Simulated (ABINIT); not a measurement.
# A GW chain in ABINIT: PbSe (Clausthalite), part 2 of 3

Aim: the G0W0 gap of PbSe (Clausthalite) on PBE, step by step.

ABINIT 10.8.3; PBE and many-body steps on it, plane waves. Known limits of the many-body steps: not at the basis limit; model gap, bands may invert with spin-orbit coupling; screening runs away on this mesh; no spin-orbit coupling; coarse k mesh.

So far. Step 2 (Ground state): The gap is direct, at (0.500, 0.000, 0.000).

## 3. Bands along the symmetry lines

Level of this step: DFT, PBE, plane waves, norm-conserving pseudopotentials (ABINIT).

Levels along a band path, at the cheap level, show where the edges lie and whether the meshes to come will hold them.

run.abi

```
acell 3*1.0 Angstrom
rprim 
  -0.000000000000 3.060650000000 3.060650000000
  3.060650000000 0.000000000000 3.060650000000
  3.060650000000 3.060650000000 -0.000000000000
ntypat 2
znucl 82 34
natom 2
typat 1 2
xred 
  0.000000000000 0.000000000000 0.000000000000
  0.500000000000 0.500000000000 0.500000000000
pp_dirpath "pseudos"
pseudos "Pb.upf, Se.upf"
ecut 48
iscf -2
irdden 1
kptopt 0
nkpt 50
kpt 
  0.00000000 0.00000000 0.00000000
  0.06250000 0.00000000 0.06250000
  0.12500000 0.00000000 0.12500000
  0.18750000 0.00000000 0.18750000
  0.25000000 0.00000000 0.25000000
  0.31250000 0.00000000 0.31250000
  0.37500000 0.00000000 0.37500000
  0.43750000 0.00000000 0.43750000
  0.50000000 0.00000000 0.50000000
  0.51562500 0.03125000 0.51562500
  0.53125000 0.06250000 0.53125000
  0.54687500 0.09375000 0.54687500
  0.56250000 0.12500000 0.56250000
  0.57812500 0.15625000 0.57812500
  0.59375000 0.18750000 0.59375000
  0.60937500 0.21875000 0.60937500
  0.62500000 0.25000000 0.62500000
  0.37500000 0.37500000 0.75000000
  0.32812500 0.32812500 0.65625000
  0.28125000 0.28125000 0.56250000
  0.23437500 0.23437500 0.46875000
  0.18750000 0.18750000 0.37500000
  0.14062500 0.14062500 0.28125000
  0.09375000 0.09375000 0.18750000
  0.04687500 0.04687500 0.09375000
  0.00000000 0.00000000 0.00000000
  0.06250000 0.06250000 0.06250000
  0.12500000 0.12500000 0.12500000
  0.18750000 0.18750000 0.18750000
  0.25000000 0.25000000 0.25000000
  0.31250000 0.31250000 0.31250000
  0.37500000 0.37500000 0.37500000
  0.43750000 0.43750000 0.43750000
  0.50000000 0.50000000 0.50000000
  0.50000000 0.46875000 0.53125000
  0.50000000 0.43750000 0.56250000
  0.50000000 0.40625000 0.59375000
  0.50000000 0.37500000 0.62500000
  0.50000000 0.34375000 0.65625000
  0.50000000 0.31250000 0.68750000
  0.50000000 0.28125000 0.71875000
  0.50000000 0.25000000 0.75000000
  0.50000000 0.21875000 0.71875000
  0.50000000 0.18750000 0.68750000
  0.50000000 0.15625000 0.65625000
  0.50000000 0.12500000 0.62500000
  0.50000000 0.09375000 0.59375000
  0.50000000 0.06250000 0.56250000
  0.50000000 0.03125000 0.53125000
  0.50000000 0.00000000 0.50000000
istwfk *1
nband 30
nbdbuf 2
tolwfr 1e-08
nstep 40
prtwf 0
prtvol 0
indata_prefix "in"
outdata_prefix "out"
tmpdata_prefix "tmp"
```

The run is started by

```console
OMP_NUM_THREADS=1 mpirun -n 8 abinit run.abi > log
```

Numbers of over 12 decimals in the logs are rounded to 6 here.

Output:

```text
.Version 10.8.3 of ABINIT. v10.8.2 released Aug 2026.

 Symmetries : space group Fm -3 m (#225); Bravais cF (face-center cubic)
[... echo of the input left out ...]
== DATASET  1 ==================================================================
-   mpi_nproc: 8, omp_nthreads: 1 (-1 if OMP is not activated)

--- !DatasetInfo
iteration_state: {dtset: 1, }
dimensions: {natom: 2, nkpt: 50, mband: 30, nsppol: 1, nspinor: 1, nspden: 1, mpw: 6183, }
cutoff_energies: {ecut:  48.0, pawecutdg:  -1.0, }
electrons: {nelect:   4.60000000E+01, charge:   0.00000000E+00, occopt:   1.00000000E+00, tsmear:   1.00000000E-02, }

 Real(R)+Recip(G) space primitive vectors, cartesian coordinates (Bohr,Bohr^-1):
 R(1)=  0.0000000  5.7837903  5.7837903  G(1)= -0.0864485  0.0864485  0.0864485
 R(2)=  5.7837903  0.0000000  5.7837903  G(2)=  0.0864485 -0.0864485  0.0864485
 R(3)=  5.7837903  5.7837903  0.0000000  G(3)=  0.0864485  0.0864485 -0.0864485
 Unit cell volume ucvol=  3.8696136E+02 bohr^3
 Angles (23,13,12)=  6.00000000E+01  6.00000000E+01  6.00000000E+01 degrees

 getcut: wavevector=  0.0000  0.0000  0.0000  ngfft=  54  54  54
         ecut(hartree)=     48.000   => boxcut(ratio)=   2.11753

--- Pseudopotential description ------------------------------------------------
- Pb Generated using ONCVPSP code by D. R. Hamann
- 82.00000  22.00000  220131                  znucl, zion, pspdat
12 -101130 3 -1 1692                          pspcod,pspxc,lmax,lloc,mmax
     nproj     2     2     2     1
  pspatm : epsatm=   27.21822286
         --- l  ekb(1:nproj) -->
             0   15.655587    1.914583
             1    7.187683    1.168328
             2    3.424574    0.432546
             3    9.337611
 pspatm: atomic psp has been read  and splines computed

- Se Generated using ONCVPSP code by D. R. Hamann
- 34.00000  24.00000  171031                  znucl, zion, pspdat
12 -101130 2 -1 1214                          pspcod,pspxc,lmax,lloc,mmax
     nproj     2     2     2     0
  pspatm : epsatm=   25.39064422
         --- l  ekb(1:nproj) -->
[...]
pspatm: atomic psp has been read  and splines computed

--------------------------------------------------------------------------------

================================================================================
 prteigrs : about to open file out_EIG
 Non-SCF case, kpt    1 (  0.00000  0.00000  0.00000), residuals and eigenvalues=
  5.28E-09  2.94E-09  4.59E-09  7.13E-09  3.34E-09  3.19E-09  4.64E-09  8.17E-09
  1.59E-09  3.18E-09  3.20E-09  6.87E-09  5.31E-09  3.26E-09  2.69E-09  3.77E-09
  5.36E-09  6.29E-09  4.67E-09  9.21E-09  4.33E-09  4.77E-09  8.54E-09  4.72E-09
  4.73E-09  3.09E-09  7.56E-09  6.58E-09  4.01E-09  1.29E-04
 -7.3654E+00 -5.1410E+00 -5.1410E+00 -5.1410E+00 -4.8710E+00 -2.7281E+00
 -2.7281E+00 -2.7281E+00 -1.4721E+00 -1.4721E+00 -1.4720E+00 -1.4720E+00
[...]
Non-SCF case, kpt    2 (  0.06250  0.00000  0.06250), residuals and eigenvalues=
[...]
Non-SCF case, kpt    3 (  0.12500  0.00000  0.12500), residuals and eigenvalues=
[...]
Non-SCF case, kpt   49 (  0.50000  0.03125  0.53125), residuals and eigenvalues=
[...]
Non-SCF case, kpt   50 (  0.50000  0.00000  0.50000), residuals and eigenvalues=
[...]
--- !ResultsGS
iteration_state: {dtset: 1, }
comment   : Summary of ground state results
lattice_vectors:
- [ -0.0000000,   5.7837903,   5.7837903, ]
- [  5.7837903,   0.0000000,   5.7837903, ]
- [  5.7837903,   5.7837903,  -0.0000000, ]
lattice_lengths: [   8.17951,    8.17951,    8.17951, ]
lattice_angles: [ 60.000,  60.000,  60.000, ] # degrees, (23, 13, 12)
lattice_volume:   3.8696136E+02
convergence: {deltae:  0.000E+00, res2:  0.000E+00, residm:  9.961E-09, diffor:  0.000E+00, }
etotal    :  -5.48090736E+02
entropy   :   0.00000000E+00
fermie    :   2.64444545E-01
cartesian_stress_tensor: null
pressure_GPa: null
xred      :
- [  0.0000E+00,   0.0000E+00,   0.0000E+00, Pb]
- [  5.0000E-01,   5.0000E-01,   5.0000E-01, Se]
cartesian_forces: null
force_length_stats: {min: null, max: null, mean: null, }

 Integrated electronic density in atomic spheres:
 ------------------------------------------------
 Atom  Sphere_radius  Integrated_density
[...]
================================================================================

 ----iterations are completed or convergence reached----

 Mean square residual over all n,k,spin=   46.666E-10; max=  99.608E-10
 reduced coordinates (array xred) for    2 atoms
       0.000000000000      0.000000000000      0.000000000000
       0.500000000000      0.500000000000      0.500000000000

 cartesian coordinates (angstrom) at end:
    1      0.000000     0.000000     0.000000
    2      3.060650     3.060650     3.060650
 length scales=  1.889726125908  1.889726125908  1.889726125908 bohr
              =  1.000000000000  1.000000000000  1.000000000000 angstroms
 prteigrs : about to open file out_EIG
 Eigenvalues (hartree) for nkpt=  50  k points:
 kpt#   1, nband= 30, wtk=  1.00000, kpt=  0.0000  0.0000  0.0000 (reduced coord)
[...]
kpt#   2, nband= 30, wtk=  1.00000, kpt=  0.0625  0.0000  0.0625 (reduced coord)
[...]
kpt#   3, nband= 30, wtk=  1.00000, kpt=  0.1250  0.0000  0.1250 (reduced coord)
[...]
kpt#  49, nband= 30, wtk=  1.00000, kpt=  0.5000  0.0313  0.5313 (reduced coord)
[...]
0.46507    0.47188    0.48588    0.68379    0.69676    0.71159
 kpt#  50, nband= 30, wtk=  1.00000, kpt=  0.5000  0.0000  0.5000 (reduced coord)
[...]
-1.47209   -1.47209   -1.47202   -1.47201   -1.47201   -0.35896   -0.35508   -0.35358
  -0.35278   -0.35278   -0.18255   -0.00689    0.08147    0.14569    0.14569    0.40055
   0.47069    0.47069    0.48669    0.68144    0.69270    0.73170

== END DATASET(S) ==============================================================
================================================================================

 -outvars: echo values of variables after computation  --------
            nband          30
             nkpt          50
          spgroup         225
 [... the other variables as echoed above ...]

 Calculation completed.
```

Run time: 31 s. Hardware: 8 MPI ranks of Intel Xeon Platinum 8488C (Sapphire Rapids), shared host; peak memory 0.77 GiB.

Numbers from this step:

| Property | Result |
| --- | --- |
| gap | 0.2961 eV |
| k of the valence top | 0.5, 0.5, 0.5 |
| k of the conduction bottom | 0.5, 0.5, 0.5 |
| least direct gap | 0.2961 eV |

The gap is 0.296 eV, as in the run before at this level.

Electronic bands along the path, in eV, zero at the top of the highest filled band:

```
    point  band 20  band 21  band 22  band 23  band 24  band 25  band 26  band 27
        Γ    -6.31    -1.88    -1.88    -1.88     4.71     4.71     4.71     6.53
  halfway    -7.38    -2.60    -2.60    -1.63     2.40     4.56     4.76     4.76
        X    -7.38    -4.98    -3.23    -3.23     3.70     5.61     5.61     6.05
  halfway    -7.60    -4.87    -3.10    -2.99     3.86     5.10     5.33     5.88
        U    -8.04    -4.57    -2.72    -2.39     3.40     4.02     5.44     5.84
jump to K    -8.04    -4.57    -2.72    -2.39     3.40     4.02     5.44     5.84
  halfway    -7.80    -2.89    -1.38    -0.43     1.26     2.18     4.21     7.16
        Γ    -6.31    -1.88    -1.88    -1.88     4.71     4.71     4.71     6.53
  halfway    -7.57    -1.72    -1.72    -1.05     2.17     2.92     2.92     6.54
        L    -8.80    -1.47    -1.47     0.00     0.30     1.70     1.70     8.55
  halfway    -8.47    -3.25    -2.87    -0.82     1.40     3.43     4.11     7.63
        W    -8.02    -4.23    -4.23    -0.79     1.89     4.95     4.95     7.74
  halfway    -7.73    -4.77    -3.56    -2.24     3.83     4.12     5.72     6.14
        X    -7.38    -4.98    -3.23    -3.23     3.70     5.61     5.61     6.05
```

The electronic bands as a text plot (rows in eV, shown from -8.0 to 6.3 only):

```
    6.0 | +          ++++ +                                  ++++
    5.4 |  ++     +++++++++                                ++   +
    4.8 |++++++++++    ++  +++       ++++              ++++++  +
    4.2 | +     +++      ++   ++++++++  +++           ++     ++
    3.6 |       ++ ++++++++        ++    +++         ++      + ++
    3.0 |                  +       ++      ++       ++
    2.4 |  ++ ++           +++  +++         +++     +       +
    1.8 |    +              ++++ ++          +++++++   +++++
    1.2 |                     +++              +     ++
    0.6 |                                       + +++
    0.0 |                                       *+**
   -0.6 |                     *****          ***    *******
   -1.1 |  ***              **  *  **      **              **
   -1.7 |**   **           ***** ********************
   -2.3 |  *****         ***     ****               **       **
   -2.9 |       ***********     *                    **        **
   -3.5 |                   ****                      **     ****
   -4.1 |         *        *                            *****
   -4.7 |          ********                                 *****
   -5.3 |
   -5.9 |
   -6.5 |****                        ******
   -7.1 |    ***     *           ****      *
   -7.7 |       ***** ****      *           *              ******
         Γ           X  U|K            Γ         L        W     X
```

## 4. Empty states on the mesh, 4×4×4 mesh, 1170 bands

The sums over transitions need many empty states on a uniform mesh; this step solves for them.

run.abi

```
acell 3*1.0 Angstrom
rprim 
  -0.000000000000 3.060650000000 3.060650000000
  3.060650000000 0.000000000000 3.060650000000
  3.060650000000 3.060650000000 -0.000000000000
ntypat 2
znucl 82 34
natom 2
typat 1 2
xred 
  0.000000000000 0.000000000000 0.000000000000
  0.500000000000 0.500000000000 0.500000000000
pp_dirpath "pseudos"
pseudos "Pb.upf, Se.upf"
ecut 48
ngkpt 4 4 4
nshiftk 1
shiftk 0 0 0
kptopt 1
chksymbreak 0
iscf -2
irdden 1
istwfk *1
nband 1170
nbdbuf 106
tolwfr 1e-09
nstep 60
prtvol 0
indata_prefix "in"
outdata_prefix "out"
tmpdata_prefix "tmp"
```

Output:

```text
.Version 10.8.3 of ABINIT. v10.8.2 released Aug 2026.

 Symmetries : space group Fm -3 m (#225); Bravais cF (face-center cubic)
[... echo of the input left out ...]
== DATASET  1 ==================================================================
-   mpi_nproc: 8, omp_nthreads: 1 (-1 if OMP is not activated)

--- !DatasetInfo
iteration_state: {dtset: 1, }
dimensions: {natom: 2, nkpt: 8, mband: 1170, nsppol: 1, nspinor: 1, nspden: 1, mpw: 6183, }
cutoff_energies: {ecut:  48.0, pawecutdg:  -1.0, }
electrons: {nelect:   4.60000000E+01, charge:   0.00000000E+00, occopt:   1.00000000E+00, tsmear:   1.00000000E-02, }

 Real(R)+Recip(G) space primitive vectors, cartesian coordinates (Bohr,Bohr^-1):
 R(1)=  0.0000000  5.7837903  5.7837903  G(1)= -0.0864485  0.0864485  0.0864485
 R(2)=  5.7837903  0.0000000  5.7837903  G(2)=  0.0864485 -0.0864485  0.0864485
 R(3)=  5.7837903  5.7837903  0.0000000  G(3)=  0.0864485  0.0864485 -0.0864485
 Unit cell volume ucvol=  3.8696136E+02 bohr^3
 Angles (23,13,12)=  6.00000000E+01  6.00000000E+01  6.00000000E+01 degrees

 getcut: wavevector=  0.0000  0.0000  0.0000  ngfft=  54  54  54
         ecut(hartree)=     48.000   => boxcut(ratio)=   2.11753

--- Pseudopotential description ------------------------------------------------
- Pb Generated using ONCVPSP code by D. R. Hamann
- 82.00000  22.00000  220131                  znucl, zion, pspdat
12 -101130 3 -1 1692                          pspcod,pspxc,lmax,lloc,mmax
     nproj     2     2     2     1
  pspatm : epsatm=   27.21822286
         --- l  ekb(1:nproj) -->
             0   15.655587    1.914583
             1    7.187683    1.168328
             2    3.424574    0.432546
             3    9.337611
 pspatm: atomic psp has been read  and splines computed

- Se Generated using ONCVPSP code by D. R. Hamann
- 34.00000  24.00000  171031                  znucl, zion, pspdat
12 -101130 2 -1 1214                          pspcod,pspxc,lmax,lloc,mmax
     nproj     2     2     2     0
  pspatm : epsatm=   25.39064422
         --- l  ekb(1:nproj) -->
[...]
pspatm: atomic psp has been read  and splines computed

--------------------------------------------------------------------------------

================================================================================
 prteigrs : about to open file out_EIG
 Non-SCF case, kpt    1 (  0.00000  0.00000  0.00000), residuals and eigenvalues=
  5.80E-10  8.38E-11  1.32E-10  1.24E-10  1.48E-11  4.48E-11  6.36E-11  8.42E-10
  7.73E-11  4.14E-11  5.66E-11  1.10E-10  1.16E-10  3.81E-11  3.62E-11  3.17E-11
  3.28E-11  2.95E-11  1.35E-10  4.83E-10  4.82E-10  3.41E-10  5.50E-10  3.68E-10
[...]
5.62E-03  1.34E-02
 -7.3654E+00 -5.1410E+00 -5.1410E+00 -5.1410E+00 -4.8710E+00 -2.7281E+00
 -2.7281E+00 -2.7281E+00 -1.4721E+00 -1.4721E+00 -1.4720E+00 -1.4720E+00
 -1.4720E+00 -3.5442E-01 -3.5442E-01 -3.5442E-01 -3.5427E-01 -3.5427E-01
[...]
1.5265E+01  1.5265E+01  1.5266E+01  1.5273E+01  1.5336E+01  1.5346E+01
  1.5347E+01  1.5353E+01  1.5366E+01  1.5418E+01  1.5442E+01  1.5451E+01
 prteigrs : prtvol=0 or 1, do not print more k-points.

--- !ResultsGS
iteration_state: {dtset: 1, }
comment   : Summary of ground state results
lattice_vectors:
- [ -0.0000000,   5.7837903,   5.7837903, ]
- [  5.7837903,   0.0000000,   5.7837903, ]
- [  5.7837903,   5.7837903,  -0.0000000, ]
lattice_lengths: [   8.17951,    8.17951,    8.17951, ]
lattice_angles: [ 60.000,  60.000,  60.000, ] # degrees, (23, 13, 12)
lattice_volume:   3.8696136E+02
convergence: {deltae:  0.000E+00, res2:  0.000E+00, residm:  9.981E-10, diffor:  0.000E+00, }
etotal    :  -5.48090736E+02
entropy   :   0.00000000E+00
fermie    :   2.64444545E-01
cartesian_stress_tensor: null
pressure_GPa: null
xred      :
- [  0.0000E+00,   0.0000E+00,   0.0000E+00, Pb]
- [  5.0000E-01,   5.0000E-01,   5.0000E-01, Se]
cartesian_forces: null
force_length_stats: {min: null, max: null, mean: null, }

 Integrated electronic density in atomic spheres:
 ------------------------------------------------
 Atom  Sphere_radius  Integrated_density
[...]
================================================================================

 ----iterations are completed or convergence reached----

 Mean square residual over all n,k,spin=   31.434E-11; max=  99.813E-11
 reduced coordinates (array xred) for    2 atoms
       0.000000000000      0.000000000000      0.000000000000
       0.500000000000      0.500000000000      0.500000000000

 cartesian coordinates (angstrom) at end:
    1      0.000000     0.000000     0.000000
    2      3.060650     3.060650     3.060650
 length scales=  1.889726125908  1.889726125908  1.889726125908 bohr
              =  1.000000000000  1.000000000000  1.000000000000 angstroms
 prteigrs : about to open file out_EIG
 Eigenvalues (hartree) for nkpt=   8  k points:
 kpt#   1, nband=  1170, wtk=  0.01563, kpt=  0.0000  0.0000  0.0000 (reduced coord)
[...]
15.25022   15.25043   15.25220   15.25236   15.25277   15.25367   15.26507   15.26522
  15.26560   15.27311   15.33598   15.34566   15.34659   15.35266   15.36592   15.41788
  15.44153   15.45116
 prteigrs : prtvol=0 or 1, do not print more k-points.

== END DATASET(S) ==============================================================
================================================================================

 -outvars: echo values of variables after computation  --------
            nband        1170
             nkpt           8
          spgroup         225
 [... the other variables as echoed above ...]

 Calculation completed.
```

Run time: 22 min. Hardware: 8 MPI ranks; peak memory 2.4 GiB.

This step gave:

| Property | Result |
| --- | --- |
| gap | 0.2961 eV |
| k of the valence top | 0.5, 0, 0 |
| k of the conduction bottom | 0.5, 0, 0 |
| least direct gap | 0.2961 eV |
| k points computed | 8 |
| lowest point of the top converged band, above the valence top | 386.8001 eV |

On this mesh the gap is 0.296 eV.

(Continued in part 3 of 3.)

[Paths, hosts, dates, memory and timing lines, banners, echoed tables and standing remarks are left out of the program output.]

[Logs are printed without paths, hosts, clocks, repeated set-up lines and the standing remarks that a program may print on its own settings, such as how far it seeks lower states.]

[Runs of the session that timed out or met a known fault of the program may be left out.]

[Hosts, paths, dates, database ids (printed as entryN), source tags and the programs' standing remarks are cut or masked in the printed files.]

[G0W0 gaps are taken among the corrected bands and points alone; a level outside them can change the order at an edge.]

[Where the unnamed code stands beside ABINIT at settings called matched, ABINIT's density can come from a denser mesh and the files from another edition; pairs whose starting gaps differed by over 0.03 eV were left out, so agreement reads better than it is.]
